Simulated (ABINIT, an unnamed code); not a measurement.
# Quasiparticle gap of TlCl (Pm-3m) in ABINIT, part 3 of 3

How does a plane-wave GW calculation on TlCl (Pm-3m) run from the first input to the gap?

ABINIT 10.8.3; PBE and many-body steps on it, plane waves. Known limits of the many-body steps: not at the basis limit; exchange with frozen shells missing; no spin-orbit coupling; coarse k mesh.

So far. Step 4 (Empty states on the mesh, 4×4×4 mesh, 66 bands): On this mesh the gap is 2.083 eV. Step 5 (Screening, 4×4×4 mesh, 60 bands, screening to 119.7 eV): Local fields lower ε∞ by 16 %. On a Γ-centred mesh this coarse the value itself is usually too large, while a short band sum pulls it down.

The database entry behind the starting cell differs from later determinations by our own check (0.1 to 0.3 % short, probably kX units), so it need not match the best structure at ambient conditions.

## (6) Self-energy, 4×4×4 mesh, 60 bands, screening to 119.7 eV

The self-energy is evaluated for the states that the input lists, and the levels follow from it, in one-shot runs by the linearised quasiparticle equation.

This step: G0W0 on PBE, plane waves, norm-conserving pseudopotentials.

File run.abi:

```
acell 3*1.0 Angstrom
rprim 
  3.834000000000 0.000000000000 0.000000000000
  0.000000000000 3.834000000000 0.000000000000
  0.000000000000 0.000000000000 3.834000000000
ntypat 2
znucl 81 17
natom 2
typat 1 2
xred 
  0.000000000000 0.000000000000 0.000000000000
  0.500000000000 0.500000000000 0.500000000000
pp_dirpath "pseudos"
pseudos "Tl.upf, Cl.upf"
ecut 27
ngkpt 4 4 4
nshiftk 1
shiftk 0 0 0
kptopt 1
chksymbreak 0
istwfk *1
occopt 1
irdwfk 1
optdriver 4
nband 60
gwcalctyp 0
ecutsigx 27
symsigma 1
nkptgw 2
kptgw 
  0.5000000000 0.0000000000 0.0000000000
  0.0000000000 0.0000000000 0.0000000000
bdgw 
  8 13
  8 12
ecuteps 4.4
irdscr 1
ppmodel 1
indata_prefix "in"
outdata_prefix "out"
tmpdata_prefix "tmp"
```

On the command line:

```bash
OMP_NUM_THREADS=1 mpirun -n 4 abinit run.abi > log
```

Numbers of over 12 decimals in the logs are rounded to 6 here.

Log:

```text
.Version 10.8.3 of ABINIT. v10.8.2 released Aug 2026.

 Symmetries : space group Pm -3 m (#221); Bravais cP (primitive cubic)
[... echo of the input left out ...]
== DATASET  1 ==================================================================
-   mpi_nproc: 4, omp_nthreads: 1 (-1 if OMP is not activated)

--- !DatasetInfo
iteration_state: {dtset: 1, }
dimensions: {natom: 2, nkpt: 10, mband: 60, nsppol: 1, nspinor: 1, nspden: 1, mpw: 2560, }
cutoff_energies: {ecut:  27.0, pawecutdg:  -1.0, }
electrons: {nelect:   2.00000000E+01, charge:   0.00000000E+00, occopt:   1.00000000E+00, tsmear:   1.00000000E-02, }

 SIGMA: Calculation of the GW corrections

 Based on a program developped by R.W. Godby, V. Olevano, G. Onida, and L. Reining.
 Incorporated in ABINIT by V. Olevano, G.-M. Rignanese, and M. Torrent.
.Using double precision arithmetic ; gwpc =  8

[... cell and pseudopotentials left out ...]
--------------------------------------------------------------------------------

 ==== K-mesh for the wavefunctions ====
 Number of points in the irreducible wedge :    10
[... list of points left out ...]
 Together with 48 symmetry operations and time-reversal symmetry
 yields    64 points in the full Brillouin Zone.

 ==== Q-mesh for screening function ====
 Number of points in the irreducible wedge :    10
[... list of points left out ...]
 Together with 48 symmetry operations and time-reversal symmetry
 yields    64 points in the full Brillouin Zone.

 vcoul_init : cutoff-mode = AUXILIARY_FUNCTION
 q-points for optical limit:   1
     1)      0.000010    0.000020    0.000030
 setmesh: FFT mesh size selected  =    36x   36x   36
          total number of points  =        46656

 Number of electrons calculated from density =   20.0000; Expected =   20.0000
 average of density, n =  0.052587
 r_s =    1.6558
 omega_plasma =   22.1205 [eV]

 === KS Band Gaps ===
  >>>> For spin  1
   Minimum direct gap =   2.0828 [eV], located at k-point      :   0.5000  0.0000  0.0000
   Fundamental gap    =   2.0828 [eV], Top of valence bands at :   0.5000  0.0000  0.0000
                                       Bottom of conduction at :   0.5000  0.0000  0.0000
 SIGMA fundamental parameters:
 PLASMON POLE MODEL  1
 number of plane-waves for SigmaX                 2517
 number of plane-waves for SigmaC and W            171
 number of plane-waves for wavefunctions          2517
 number of bands                                    60
 number of independent spin polarizations            1
 number of spinorial components                      1
 number of k-points in IBZ                          10
 number of q-points in IBZ                          10
 number of symmetry operations                      48
 number of k-points in BZ                           64
 number of q-points in BZ                           64
 number of frequencies for dSigma/dE                 9
 frequency step for dSigma/dE [eV]                0.25
 number of omega for Sigma on real axis              0
 max omega for Sigma on real axis  [eV]           0.00
 zcut for avoiding poles [eV]                     0.10

 EPSILON^-1 parameters (SCR file):
 dimension of the eps^-1 matrix on file            171
 dimension of the eps^-1 matrix used               171
 number of plane-waves for wavefunctions          2517
 number of bands                                    60
 number of q-points in IBZ                          10
 number of frequencies                               2
 number of real frequencies                          1
 number of imag frequencies                          1

 matrix elements of self-energy operator (all in [eV])

 Perturbative Calculation

--- !SelfEnergy_ee
iteration_state: {dtset: 1, }
kpoint     : [   0.500,    0.000,    0.000, ]
spin       : 1
KS_gap     :    2.083
QP_gap     :    3.137
Delta_QP_KS:    1.054
data: !SigmaeeData |
     Band     E0 <VxcDFT>   SigX SigC(E0)      Z dSigC/dE  Sig(E)    E-E0       E
        8   0.985 -14.409 -18.619   3.240   0.775  -0.291 -15.160  -0.751   0.234
        9   0.985 -14.409 -18.619   3.240   0.775  -0.291 -15.160  -0.751   0.234
       10   2.077 -14.420 -17.341   1.892   0.793  -0.261 -15.235  -0.815   1.262
       11   4.159  -8.908  -6.037  -2.583   0.829  -0.206  -8.669   0.239   4.398
       12   8.637  -9.735  -5.936  -3.117   0.822  -0.217  -9.174   0.560   9.197
       13   8.637  -9.735  -5.936  -3.117   0.822  -0.217  -9.174   0.560   9.197

--- !SelfEnergy_ee
iteration_state: {dtset: 1, }
kpoint     : [   0.000,    0.000,    0.000, ]
spin       : 1
KS_gap     :    9.326
QP_gap     :   10.972
Delta_QP_KS:    1.647
data: !SigmaeeData |
     Band     E0 <VxcDFT>   SigX SigC(E0)      Z dSigC/dE  Sig(E)    E-E0       E
        8   0.554 -13.730 -18.158   3.306   0.773  -0.294 -14.597  -0.867  -0.313
        9   0.554 -13.730 -18.158   3.306   0.773  -0.294 -14.597  -0.867  -0.313
       10   0.554 -13.730 -18.158   3.306   0.773  -0.294 -14.597  -0.867  -0.313
       11   9.879  -8.588  -3.822  -3.823   0.827  -0.210  -7.809   0.780  10.659
       12   9.879  -8.588  -3.822  -3.823   0.827  -0.210  -7.809   0.780  10.659

== END DATASET(S) ==============================================================
================================================================================

 -outvars: echo values of variables after computation  --------
           etotal      0.0000000000E+00
            nband          60
             nkpt          10
          spgroup         221
 [... the other variables as echoed above ...]

 Calculation completed.
```

This step gave:

```
G0W0 gap on the points computed              : 3.136 eV
starting gap on the mesh                     : 2.083 eV
k of the valence top                         : 0.5, 0, 0
k of the conduction bottom                   : 0.5, 0, 0
Z at the valence top                         : 0.793
Z at the conduction bottom                   : 0.829
least direct G0W0 gap on the computed points : 3.136 eV
```

The gap on the mesh goes from 2.08 eV to 3.14 eV, a correction of +1.05 eV.

Limits: finite bands, cutoff and mesh; exchange with frozen shells missing; no spin-orbit coupling; coarse k mesh. v1 is the top filled band, c1 the lowest empty one. The levels before and after the correction (eV, zero at the valence-band top of each column):

|  | conduction bottom | valence top |
| --- | --- | --- |
| Kohn-Sham | 2.08 | 0.00 |
| G0W0 | 3.14 | 0.00 |

|  | level | energy (eV) |
| --- | --- | --- |
| Kohn-Sham | (0.5 0 0) v3-v2 | -1.092 |
| Kohn-Sham | (0.5 0 0) v1 | 0.000 |
| Kohn-Sham | (0.5 0 0) c1 | 2.083 |
| Kohn-Sham | (0.5 0 0) c2-c3 | 6.561 |
| G0W0 | (0.5 0 0) v3-v2 | -1.028 |
| G0W0 | (0.5 0 0) v1 | 0.000 |
| G0W0 | (0.5 0 0) c1 | 3.136 |
| G0W0 | (0.5 0 0) c2-c3 | 7.935 |

## (8) Outcome

| Item | Value |
| --- | --- |
| PBE gap | 2.08 eV, direct |
| G0W0 gap on the mesh | 3.14 eV |
| GW settings | 4×4×4 mesh, 60 bands, screening to 119.7 eV, Godby-Needs plasmon pole |
| known limits | not at the basis limit; exchange with frozen shells missing; no spin-orbit coupling; coarse k mesh |

**Reading.** G0W0 moves the gap on the mesh from 2.08 eV to 3.14 eV (+1.05 eV), with Z of 0.79 and 0.83 at the edges. Local fields lower the RPA ε∞ on this mesh from 6.56 to 5.49; a Γ-centred mesh this coarse tends to raise both, most where the direct gap is narrow, while a short band sum lowers them. Only 2 of the mesh's irreducible points were corrected, so a valley elsewhere could overtake. Bands and cutoff are finite, so the gap is not at the basis limit. The miss can reach some tenths of an eV and take either sign; the mesh is an error of its own. In the G0W0 run levels were corrected at 2 k points alone, so a gap called «on the mesh» is the least over those, and an edge elsewhere would be missed. The 4×4×4 mesh is coarse for this cell, which bears on the long-range parts of exchange and screening. Where an edge is built on 6p states of lead, bismuth or thallium, scalar-relativistic gaps usually stand too wide, by a few tenths to over one eV. The norm-conserving file of at least one element keeps a d shell over frozen s and p shells of the same row. Exchange with those shells is missing from the self-energy, an error of 0.3 to 0.9 eV in cases checked, whose sign depends on which edge lies on those atoms. The many-body steps are scalar-relativistic: spin-orbit coupling is not in them.

[Paths, hosts, dates, memory and timing lines, banners, echoed tables and standing remarks are left out of the program output.]

[Logs are printed without paths, hosts, clocks, repeated set-up lines and the standing remarks that a program may print on its own settings, such as how far it seeks lower states.]

[Runs of the session that timed out or met a known fault of the program may be left out.]

[Hosts, paths, dates, database ids (printed as entryN), source tags and the programs' standing remarks are cut or masked in the printed files.]

[G0W0 gaps are taken among the corrected bands and points alone; a level outside them can change the order at an edge.]

[Where the unnamed code stands beside ABINIT at settings called matched, ABINIT's density can come from a denser mesh and the files from another edition; pairs whose starting gaps differed by over 0.03 eV were left out, so agreement reads better than it is.]
